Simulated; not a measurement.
# Monolayer MnGa2S4: surface electronic structure, part 3 of 5

How far below the vacuum do the levels of monolayer MnGa2S4 lie, and where along the normal do they sit?

DFT, PBEsol, plane-wave PAW, default files, scalar-relativistic.

So far, work function, upper face (eV): step 3 (relaxation) 4.01.

### Step 4. Bands by layer (continued)

A(k,E), top over k along the path and E. Zero: Fermi level.

Values in eV⁻¹, 12 rows by 16 columns, each cell a mean:
```
0.3 0.6 1.9 2.4 1.9 2.6 3.1 2.9 1.9 0.9 0.3 0.1 0.1 0.2 0.7 0.3
2.4 2.1 1.3 0.7 1.0 0.7 0.3 0.4 0.8 1.0 1.2 1.1 1.1 1.2 1.6 2.4
0.4 0.5 0.8 1.6 1.5 0.4 0.1 0.2 0.6 1.0 0.9 0.6 0.5 1.2 1.2 0.4
0.1 0.1 0.1 0.2 0.5 1.4 0.7 1.1 1.3 1.0 1.1 1.3 1.5 0.9 0.2 0.1
0.0 0.0 0.0 0.1 0.1 0.4 1.2 0.8 0.2 0.1 0.1 0.3 0.3 0.1 0.0 0.0
0.1 0.1 0.1 0.0 0.1 0.1 0.1 0.1 0.1 0.1 0.1 0.1 0.1 0.1 0.1 0.1
0.1 0.2 0.4 0.5 0.5 0.6 0.7 0.7 0.5 0.3 0.2 0.2 0.2 0.3 0.2 0.1
1.8 1.1 0.7 0.9 1.4 2.8 4.2 3.5 2.2 1.4 1.4 1.2 0.9 0.8 1.2 1.8
0.6 1.2 1.4 2.2 2.2 1.7 0.3 1.0 2.0 2.2 2.5 2.8 3.1 2.0 1.2 0.6
0.6 1.0 2.2 1.4 1.4 0.9 0.8 0.9 1.2 1.1 0.5 0.4 0.4 1.5 1.4 0.6
1.9 1.6 0.4 0.8 0.5 0.1 0.1 0.1 0.2 0.9 0.7 0.4 0.4 0.4 1.0 1.9
0.1 0.2 0.5 0.3 0.5 0.5 0.4 0.4 0.5 0.3 0.5 0.4 0.2 0.1 0.1 0.1
```
Columns: k along the path (Å⁻¹) from 0 to 2.65; rows upwards: E (eV) from -7.7 to 3.49.

A(k,E), middle over k along the path and E. Zero: Fermi level.

Ten even steps from '_' (0.0 eV⁻¹) to '@' (8.6 eV⁻¹), each cell a mean:
```
____________..::--::..______......::..________..____________
____________......--::::::::::::....________________________
..________________..::......::............________..______..
............__________..::..______________........____......
..............::::::..______..::::....______________........
________..............::::::........________________....____
__________________________________........________..________
______________________________________............__________
____________________________________________________________
____________________________________________________________
____________________......................__________________
__________..::--==++++##@@##++--::::::::::::::::::..________
......::----==------==++--++++==::....______......::--......
::::--::::::::::::--==::::::--==++==--::..............::::::
::::....::::..::--::..______..::..::--==--::............::::
__..::::........::..__________..........::----==--::::..____
::::..______..::..______________..........::::::::--::..::::
::::::....----..__..............__....______________::::::::
----------..__....________________....::..__________..::::--
____________..______________________..____..::::::::....____
__________::__________________________::..__________________
______::::______..................______..::..______________
```
Columns: k along the path (Å⁻¹) from 0 to 2.65; rows upwards: E (eV) from -7.7 to 3.49.

A(k,E), bottom over k along the path and E. Zero: Fermi level.

Values in eV⁻¹, 12 rows by 16 columns, each cell a mean:
```
0.1 0.1 0.3 0.5 1.2 2.3 2.5 2.4 1.7 0.8 0.2 0.1 0.1 0.1 0.1 0.1
1.7 1.7 1.7 2.1 1.7 0.7 0.4 0.5 1.2 2.0 2.2 1.8 1.7 1.3 1.5 1.7
1.9 1.8 1.8 1.8 1.8 2.7 3.8 3.3 2.1 1.6 2.0 2.4 2.7 2.7 2.1 1.9
1.4 1.5 1.5 1.6 2.0 1.7 0.8 1.2 2.1 1.9 1.5 0.7 0.5 0.8 1.3 1.4
1.1 1.1 1.4 1.6 1.2 0.6 0.4 0.5 0.8 1.4 1.3 1.9 2.0 1.9 1.2 1.1
2.2 2.1 1.5 0.6 0.3 0.3 0.4 0.4 0.3 0.5 1.2 1.2 1.1 1.2 1.9 2.1
2.4 2.6 2.8 3.0 3.0 2.5 2.1 2.2 2.7 3.1 3.4 3.6 3.8 3.5 2.9 2.5
2.9 2.4 2.3 2.6 2.7 2.9 3.2 3.1 2.9 2.4 1.7 1.6 1.6 1.8 2.3 2.8
2.6 2.7 2.5 2.3 2.3 2.7 2.8 2.8 2.5 2.2 2.4 2.2 2.2 2.3 2.5 2.7
0.5 0.6 0.9 0.7 0.5 0.4 0.4 0.4 0.4 0.7 0.9 1.0 1.0 1.0 0.8 0.5
0.1 0.1 0.1 0.1 0.1 0.0 0.0 0.0 0.1 0.1 0.1 0.2 0.2 0.1 0.1 0.1
0.0 0.0 0.1 0.0 0.1 0.1 0.1 0.1 0.1 0.0 0.1 0.1 0.0 0.0 0.0 0.0
```
Columns: k along the path (Å⁻¹) from 0 to 2.65; rows upwards: E (eV) from -7.7 to 3.49.

Peaks of A(k,E) at the labelled points: for each region the eleven nearest the zero at most, each over 6 % of that point's highest, and the highest may be left out; weight and spread sum the levels within three half widths or 0.3 eV, so near peaks share levels. Peaks of the spectral function, the first 40 of 129 rows:

| point | weight on | E (eV) | A (1/eV) | weight near the peak | rms spread of levels (eV) |
| --- | --- | --- | --- | --- | --- |
| K | total | -2.14 | 7.894 | 2 | 0.02 |
| K | total | -1.68 | 4.881 | 2 | 0.105 |
| K | total | -1.48 | 4.785 | 2 | 0.105 |
| K | total | -0.84 | 4.222 | 1 | 0 |
| K | total | 0.12 | 4.192 | 1 | 0 |
| K | total | 0.7 | 4.409 | 1 | 0 |
| K | total | 1.16 | 5.455 | 3 | 0.098 |
| K | total | 1.34 | 8.242 | 3 | 0.098 |
| K | total | 1.88 | 9.375 | 4 | 0.092 |
| K | total | 2.04 | 9.748 | 4 | 0.092 |
| K | total | 2.44 | 8.001 | 2 | 0.021 |
| K | top | -5.66 | 0.889 | 0.719 | 0.193 |
| K | top | -5.46 | 0.734 | 0.273 | 0.097 |
| K | top | -4.86 | 1.272 | 0.381 | 0.044 |
| K | top | -3.8 | 4.338 | 1.803 | 0.081 |
| K | top | -3.68 | 4.399 | 1.856 | 0.09 |
| K | top | -3.34 | 1.048 | 0.389 | 0.127 |
| K | top | 1.14 | 0.655 | 0.26 | 0.11 |
| K | top | 1.36 | 0.7 | 0.26 | 0.11 |
| K | top | 1.86 | 3.394 | 1.315 | 0.096 |
| K | top | 2.04 | 2.954 | 1.315 | 0.096 |
| K | top | 2.44 | 5.452 | 1.426 | 0.021 |
| K | middle | -4.46 | 0.607 | 0.066 | 0.033 |
| K | middle | -3.8 | 3.554 | 1.627 | 0.117 |
| K | middle | -3.6 | 3.979 | 2.299 | 0.163 |
| K | middle | -2.9 | 2.758 | 0.663 | 0.013 |
| K | middle | -2.14 | 0.46 | 0.095 | 0.019 |
| K | middle | -1.68 | 0.71 | 0.39 | 0.1 |
| K | middle | -1.48 | 1.138 | 0.39 | 0.1 |
| K | middle | 0.7 | 1.514 | 0.359 | 0 |
| K | middle | 1.38 | 3.388 | 0.945 | 0.072 |
| K | middle | 1.88 | 3.059 | 0.971 | 0.078 |
| K | middle | 2.44 | 1.553 | 0.385 | 0.021 |
| K | bottom | -3.32 | 3.24 | 1.104 | 0.104 |
| K | bottom | -2.96 | 4.672 | 1.167 | 0.023 |
| K | bottom | -2.14 | 7.252 | 1.87 | 0.02 |
| K | bottom | -1.68 | 3.952 | 1.513 | 0.105 |
| K | bottom | -1.48 | 3.368 | 1.513 | 0.105 |
| K | bottom | -0.84 | 4.086 | 0.986 | 0 |
| K | bottom | 0.12 | 3.838 | 0.937 | 0 |

The DOS has structure finer than the step of the table below, so its rows give means over 0.5 eV, whole bins alone (the curve runs from -18.6 to 3.27 eV). Peaks (eV: height): total -16.43: 24.9, -15.72: 27.0, -4.12: 8.91, -3.02: 7.38; S 3p -6.22: 2.02, -4.12: 6.24, -3.12: 5.58, -2.23: 4.33; Mn 3d -4.33: 1.64, -2.83: 2.17, 0.97: 3.15, 2.17: 1.66; S 3s -16.62: 0.734, -13.93: 2.15, -13.03: 4.08, -12.53: 2.83; Ga 4p -6.22: 0.805, -4.83: 0.872, -4.12: 0.887, 2.58: 2.07.

* holds the states left over by the projection beside any projected weight of its own. Table of DOS by E, zero at the Fermi level; means over each step; 7 of 9 lines; values in states/eV/cell:

```
E (eV)  total     S 3p    Mn 3d     S 3s    Ga 4p    Ga 4s   Mn 4p*
 -17.5      0        0        0        0        0        0        0
 -17.0   1.34  0.00658        0    0.102   0.0201  0.00365        0
 -16.5   17.0   0.0830   1.1e-5    0.382   0.0734   0.0246        0
 -16.0   9.49   0.0437  0.00107    0.254   0.0333   0.0209   5.7e-5
 -15.5   12.6   0.0458   4.0e-4    0.315   0.0504    0.120   2.4e-5
 -15.0   1.11   0.0265   9.7e-4    0.611    0.158    0.200   7.5e-5
 -14.5   2.02   0.0458  0.00262     1.17    0.367    0.247   2.1e-4
 -14.0   3.05   0.0387  0.00429     1.95    0.615    0.171   3.2e-4
 -13.5   2.40   0.0174  0.00551     1.64    0.480   0.0382   4.7e-4
 -13.0   3.78   0.0339   0.0412     2.84    0.337   0.0801  0.00223
 -12.5   2.72   0.0175    0.125     2.37   0.0125  0.00400  0.00653
 -12.0  0.473  0.00292   0.0224    0.431  0.00101   1.4e-4  0.00144
 -11.5      0        0        0   2.3e-5        0        0        0
 -11.0      0        0        0        0        0        0        0
 -10.5      0        0        0        0        0        0        0
 -10.0      0        0        0        0        0        0        0
  -9.5      0        0        0        0        0   2.8e-6        0
  -9.0  0.299    0.145   1.7e-4  0.00565   0.0194    0.125  0.00280
  -8.5   1.81    0.867  0.00206   0.0684   0.0912    0.758   0.0151
  -8.0   2.26     1.10   0.0126    0.172   0.0734    0.874   0.0136
  -7.5   1.70    0.846   0.0115    0.139   0.0633    0.613   0.0103
  -7.0  0.586    0.295  0.00500   0.0583   0.0176    0.202  0.00379
  -6.5   1.37    0.829   0.0194   0.0786    0.276    0.139   0.0104
  -6.0   2.73     1.77   0.0371    0.102    0.640    0.125   0.0203
  -5.5   3.23     2.17    0.125    0.108    0.558    0.130   0.0240
  -5.0   4.67     3.15    0.480   0.0858    0.700   0.0615   0.0365
  -4.5   6.12     4.00     1.12   0.0794    0.689   0.0474   0.0479
  -4.0   6.79     4.79    0.969    0.115    0.679   0.0645   0.0596
  -3.5   5.62     3.98     1.08   0.0842    0.291   0.0385   0.0612
  -3.0   6.91     4.86     1.66   0.0638    0.183   0.0200   0.0799
  -2.5   5.27     3.00     1.97   0.0698   0.0976   0.0324   0.0688
  -2.0   3.41     1.97     1.25   0.0443   0.0464   0.0178   0.0578
  -1.5  0.897    0.327    0.491   0.0193   0.0107  0.00704   0.0355
  -1.0  0.977    0.455    0.433   0.0222   0.0113   0.0111   0.0378
  -0.5   2.33     1.17    0.822   0.0618   0.0491    0.129   0.0827
   0.0   2.22    0.772    0.693   0.0844    0.160    0.359    0.146
   0.5   3.51    0.937     1.18    0.147    0.293    0.698    0.240
   1.0   5.39     1.17     2.51    0.160    0.317    0.894    0.326
   1.5   3.35    0.852     1.35    0.111    0.189    0.602    0.244
   2.0   3.60    0.774     1.57    0.151    0.506    0.279    0.312
   2.5   4.24    0.943    0.970    0.202     1.45    0.166    0.491
   3.0   1.69    0.301    0.320   0.0962    0.771   0.0264    0.167
```

Sums over each group's atoms; a table of it gives point samples, which can step over narrow peaks. The DOS of the group by E, zero at the Fermi level; 7 of 16 lines; values in states/eV:

```csv
E (eV),other layers: Mn 3d,other layers: S 3p,inner group: S 3p,layer 1: S 3p,layer 3: S 3p,other layers: S 3s,layer 2: Ga 4p
-18,0,0,0,0,0,0,0
-16,0.00134,6.4e-5,0.0158,0.00176,0.0147,1.3e-5,0.00642
-14,0.00426,3.7e-4,0.0106,0.0167,0.0140,0.00185,0.353
-12,0.0114,0.00121,2.3e-4,2.3e-6,1.6e-5,0.216,2.5e-5
-10,0,0,0,0,0,0,0
-8,0.0112,0.00197,0.323,0.261,0.448,0.00142,0.0440
-6,0.0370,0.0175,0.570,0.578,0.709,0.00386,0.334
-4,0.930,1.17,1.24,1.85,0.794,0.0173,0.309
-2,1.11,0.532,0.595,0.0419,0.479,0.0246,0.00880
0,0.633,0.365,0.152,0.0721,0.0978,0.0131,0.121
2,1.56,0.303,0.140,0.153,0.148,0.0163,0.336
```

Simulated valence spectra by photon energy, shown to 13 eV, since a deeper line would dwarf them at some energies; the 100 % can be that line's tail at the edge; this run's widths, added to any smearing of the DOS itself: Gaussian 0.6 eV, Lorentzian 0.2 eV plus 0.03 an eV of depth. Intensity against binding energy, zero at the Fermi level; values in % of the maximum within 13 eV:

| binding energy (eV) | 21.2 eV | 40.8 eV | 1486.7 eV | 2150 eV | 9251.7 eV |
| --- | --- | --- | --- | --- | --- |
| -1.0 | 1.36 | 2.05 | 1.67 | 1.35 | 0.804 |
| -0.5 | 2.96 | 4.52 | 3.39 | 2.91 | 2.21 |
| 0.0 | 12.2 | 18.8 | 13.2 | 11.7 | 10.1 |
| 0.5 | 20.9 | 32.0 | 19.7 | 16.7 | 11.9 |
| 1.0 | 16.0 | 25.4 | 13.5 | 10.8 | 5.58 |
| 1.5 | 19.7 | 30.9 | 15.1 | 11.7 | 4.81 |
| 2.0 | 46.9 | 62.1 | 32.8 | 25.1 | 9.32 |
| 2.5 | 73.9 | 91.7 | 49.5 | 38.0 | 13.7 |
| 3.0 | 93.5 | 99.9 | 59.7 | 46.3 | 16.9 |
| 3.5 | 93.7 | 91.1 | 59.5 | 47.2 | 19.4 |
| 4.0 | 98.2 | 93.3 | 63.3 | 51.1 | 23.0 |
| 4.5 | 92.4 | 87.8 | 60.9 | 49.7 | 23.5 |
| 5.0 | 72.3 | 63.8 | 49.8 | 41.6 | 22.5 |
| 5.5 | 53.1 | 43.7 | 39.7 | 34.3 | 22.0 |
| 6.0 | 40.8 | 32.5 | 32.9 | 29.1 | 20.5 |
| 6.5 | 25.2 | 21.6 | 24.2 | 22.2 | 18.9 |
| 7.0 | 14.9 | 15.2 | 20.6 | 20.1 | 22.6 |
| 7.5 | 18.9 | 20.2 | 31.0 | 31.4 | 39.6 |
| 8.0 | 21.4 | 24.1 | 36.4 | 37.2 | 48.0 |
| 8.5 | 17.3 | 20.8 | 29.0 | 29.4 | 37.7 |
| 9.0 | 8.65 | 11.6 | 16.1 | 15.8 | 18.7 |
| 9.5 | 2.97 | 5.77 | 8.69 | 7.84 | 7.40 |
| 10.0 | 1.54 | 4.79 | 7.83 | 6.76 | 5.37 |
| 10.5 | 1.04 | 5.07 | 8.89 | 7.65 | 5.81 |
| 11.0 | 0.786 | 6.05 | 11.6 | 10.2 | 8.07 |
| 11.5 | - | 8.31 | 18.3 | 17.1 | 15.3 |
| 12.0 | - | 14.4 | 39.2 | 39.4 | 40.4 |
| 12.5 | - | 26.5 | 74.3 | 76.0 | 80.2 |

Maxima picked by a test of local sharpness, so broad peaks and shoulders can be missing; peaks within 0.45 eV of a curve's cut are left out. Valence peaks, by row:

```
photon energy (eV)  binding energy (eV)  height (% of the maximum within 13 eV)  main shell  its share (%)
              21.2                 7.85                                   21.88        S 3p          95.06
              21.2                 4.15                                     100        S 3p          83.75
              21.2                  3.2                                   97.07        S 3p          82.09
              21.2                  0.5                                   21.01        S 3p          61.27
              40.8                 16.4                                     416       Ga 3d          97.72
              40.8                 7.95                                   24.16        S 3p          52.99
              40.8                  4.2                                    95.5        S 3p          52.44
              40.8                    3                                     100       Mn 3d          57.58
              40.8                  0.5                                   32.18       Mn 3d           78.2
              1487                 16.2                                   581.3       Ga 3d          97.32
              1487                  7.9                                   36.99       Ga 4s             46
              1487                  4.2                                    64.9        S 3p          63.81
              1487                  3.2                                   61.55        S 3p          66.52
              1487                  0.4                                   20.09        S 3p          38.14
              2150                 16.2                                     387       Ga 3d          95.72
              2150                   14                                   108.3        S 3s          64.76
              2150                  7.9                                   37.88       Ga 4s          54.54
              2150                  4.2                                   52.54        S 3p           61.1
              2150                 3.25                                   48.22        S 3p          66.21
              2150                  0.4                                   17.24        S 3p          35.52
              9252                15.75                                   69.54       Ga 3d          65.39
              9252                 13.1                                   101.3        S 3s          90.23
              9252                  7.9                                   48.85       Ga 4s          78.78
              9252                 4.25                                   24.09        S 3p          36.83
              9252                  0.3                                   13.38       Ga 4s          59.08
```

From the Fermi level. Table of planar mean, electrostatic potential by z:

```csv
z (Å),"planar mean, electrostatic potential (eV)"
0,4.79
1,5.47
2,5.63
3,5.63
4,5.63
5,5.62
6,5.42
7,0.877
8,-11.2
9,-3.32
10,1.27
11,-6.74
12,-5.46
13,-5.70
14,-0.963
15,-3.09
16,-9.88
17,-3.59
18,3.61
19,3.99
20,4.00
21,4.01
22,4.01
23,4.04
```

Shapes are the site's partial DOS without matrix elements, which overweights lines from ligand s bands. The intensity by emission energy less the core level's binding energy, zero at the Fermi level; read off at these points; 7 of 11 lines; values in % of the unpolarised maximum:

| emission energy less the core level's binding energy (eV) | S K-beta | S K-beta, E along x | S K-beta, E along y | S K-beta, E along z | S L2,3 | Ga K-beta valence | Ga K-beta valence, E along x |
| --- | --- | --- | --- | --- | --- | --- | --- |
| -18.0 | 0.444 | 0.423 | 0.423 | 0.486 | 1.65 | 7.50 | 7.98 |
| -17.0 | 0.904 | 0.809 | 0.809 | 1.09 | 7.45 | 13.1 | 14.1 |
| -16.0 | 1.44 | 1.38 | 1.38 | 1.56 | 13.6 | 22.2 | 24.3 |
| -15.0 | 1.34 | 1.25 | 1.25 | 1.51 | 29.9 | 39.6 | 44.0 |
| -14.0 | 1.42 | 1.36 | 1.36 | 1.53 | 71.9 | 56.9 | 59.8 |
| -13.0 | 1.41 | 1.31 | 1.31 | 1.59 | 99.0 | 45.2 | 40.8 |
| -12.0 | 1.36 | 1.31 | 1.31 | 1.44 | 31.2 | 23.7 | 21.1 |
| -11.0 | 1.75 | 1.76 | 1.76 | 1.72 | 4.35 | 14.9 | 14.0 |
| -10.0 | 3.04 | 3.12 | 3.12 | 2.88 | 1.95 | 13.9 | 13.5 |
| -9.0 | 9.63 | 10.2 | 10.2 | 8.45 | 1.76 | 18.7 | 18.5 |
| -8.0 | 22.4 | 21.9 | 21.9 | 23.4 | 6.91 | 27.7 | 26.2 |
| -7.0 | 19.5 | 20.5 | 20.5 | 17.3 | 3.39 | 45.3 | 44.3 |
| -6.0 | 42.4 | 42.2 | 42.2 | 42.9 | 4.72 | 80.4 | 81.2 |
| -5.0 | 73.3 | 80.8 | 80.8 | 58.5 | 4.04 | 99.3 | 98.5 |
| -4.2 | 98.9 | 102 | 102 | 91.9 | 5.19 | 92.8 | 91.2 |
| -4.0 | 98.4 | 98.2 | 98.2 | 99.0 | 5.10 | 87.4 | 85.7 |
| -3.3 | 99.5 | 88.4 | 88.4 | 122 | 4.19 | 62.8 | 60.0 |
| -3.2 | 99.8 | 89.6 | 89.6 | 120 | 3.92 | 59.4 | 56.5 |
| -3.0 | 95.6 | 89.0 | 89.0 | 109 | 3.08 | 52.7 | 50.0 |
| -2.0 | 49.9 | 46.5 | 46.5 | 56.5 | 2.02 | 28.1 | 27.0 |
| -1.0 | 20.2 | 17.1 | 17.1 | 26.3 | 1.15 | 16.9 | 16.7 |
| 0.0 | 14.0 | 11.1 | 11.1 | 18.5 | 1.91 | 12.4 | 12.2 |
| 1.0 | 3.41 | 3.01 | 3.01 | 4.11 | 0.135 | 7.11 | 6.98 |

Shapes are the site's partial DOS without matrix elements, which overweights lines from ligand s bands. Emission peaks, by row:

| line | energy (eV) | height (%) |
| --- | --- | --- |
| S K-beta | -7.8 | 23.67 |
| S K-beta | -4.1 | 99.65 |
| S K-beta | -3.2 | 100 |
| S K-beta | -0.55 | 23.53 |
| S K-beta, E along x | -7.75 | 23.01 |
| S K-beta, E along x | -4.25 | 102.7 |
| S K-beta, E along x | -3.1 | 90.14 |
| S K-beta, E along y | -7.75 | 23.01 |
| S K-beta, E along y | -4.25 | 102.7 |
| S K-beta, E along y | -3.1 | 90.14 |
| S K-beta, E along z | -7.8 | 25.04 |
| S K-beta, E along z | -3.3 | 122 |
| S K-beta, E along z | -0.55 | 35.76 |
| S L2,3 | -16.6 | 13.7 |
| S L2,3 | -13.75 | 75.86 |
| S L2,3 | -13.05 | 100 |
| S L2,3 | -7.8 | 8.654 |
| S L2,3 | -4.1 | 5.502 |
| Ga K-beta valence | -13.85 | 57.28 |
| Ga K-beta valence | -4.8 | 100 |
| Ga K-beta valence, E along x | -14.05 | 59.86 |
| Ga K-beta valence, E along x | -4.85 | 98.83 |
| Ga K-beta valence, E along y | -14.05 | 59.86 |
| Ga K-beta valence, E along y | -4.85 | 98.83 |
| Ga K-beta valence, E along z | -13.4 | 58.09 |
| Ga K-beta valence, E along z | -4.7 | 102.6 |
| Ga L3-N1 | -14.6 | 27.46 |
| Ga L3-N1 | -7.9 | 100 |
| Ga L3-N1 | -0.25 | 19.37 |
| Mn L-alpha | -4.25 | 63.72 |
| Mn L-alpha | -2.5 | 100 |
| Mn L-alpha | -0.5 | 42.05 |

The spectra weight each projected shell by its atomic cross section (Dirac–Hartree–Slater) and angular factor, for unpolarised light with the analyser at 60° from the beam. Broadening, on top of any smearing of the DOS itself: a Gaussian of 0.6 eV and a Lorentzian of 0.2 eV plus 0.03 times the binding energy (full widths), Fermi edge at 300 K. Each atom is damped by exp[−depth/(λ cos θ)], θ = 30° from the normal, λ from the universal curve. Curves are cut 10 eV under the photon energy, above any shell that the free atom's threshold puts out of reach, or at the lower edge of the window: 11.2 eV at 21.2 eV, 18.6 eV at 40.8 eV, 18.6 eV at 1486.7 eV, 18.6 eV at 2150 eV and 18.6 eV at 9251.7 eV. A star in tables and legends marks shells that hold the states left over by the projection (0.6 % of the filled ones), a stand-in for orbitals that the files don't project on. Dipole terms alone, which is rough above 3 keV; no background, satellites or final-state effects.

Share of each shell in the spectrum's area (%), by photon energy:

```
shell  21.2 eV  40.8 eV  1486.7 eV  2150 eV  9251.7 eV
 S 3s      0.0      9.4       14.7     21.1       51.1
 S 3p     81.3     14.8        9.9     10.2        6.2
Ga 4s      0.1      1.2        3.1      5.0       20.3
Ga 4p      3.9      0.9        1.7      2.2        3.0
Ga 3d      0.0     58.1       67.6     58.7       16.9
Mn 4s      0.1      0.1        0.3      0.5        1.8
Mn 3d     14.6     15.5        2.6      2.2        0.5
```

Cost of the run (SCF, states at listed k-points, fields at the nuclei and DOS, PBEsol, spin-polarised, MnGa2S4, 7 atoms, k-mesh 12×12×1, cutoff 420 eV): 16 s of wall time on 4 threads of AMD EPYC 9R45 (Zen 5), shared host.

[end of part 3 of 5]

[Logs are printed without paths, hosts, clocks, repeated set-up lines and the standing remarks that a program may print on its own settings, such as how far it seeks lower states.]

[Hosts, paths, dates, database ids (printed as entryN), source tags and the programs' standing remarks are cut or masked in the printed files.]

[Maps of the electrostatic potential energy from the program leave out the sawtooth potential of an applied field or a dipole correction, so their vacuum need not be flat; work functions include it.]
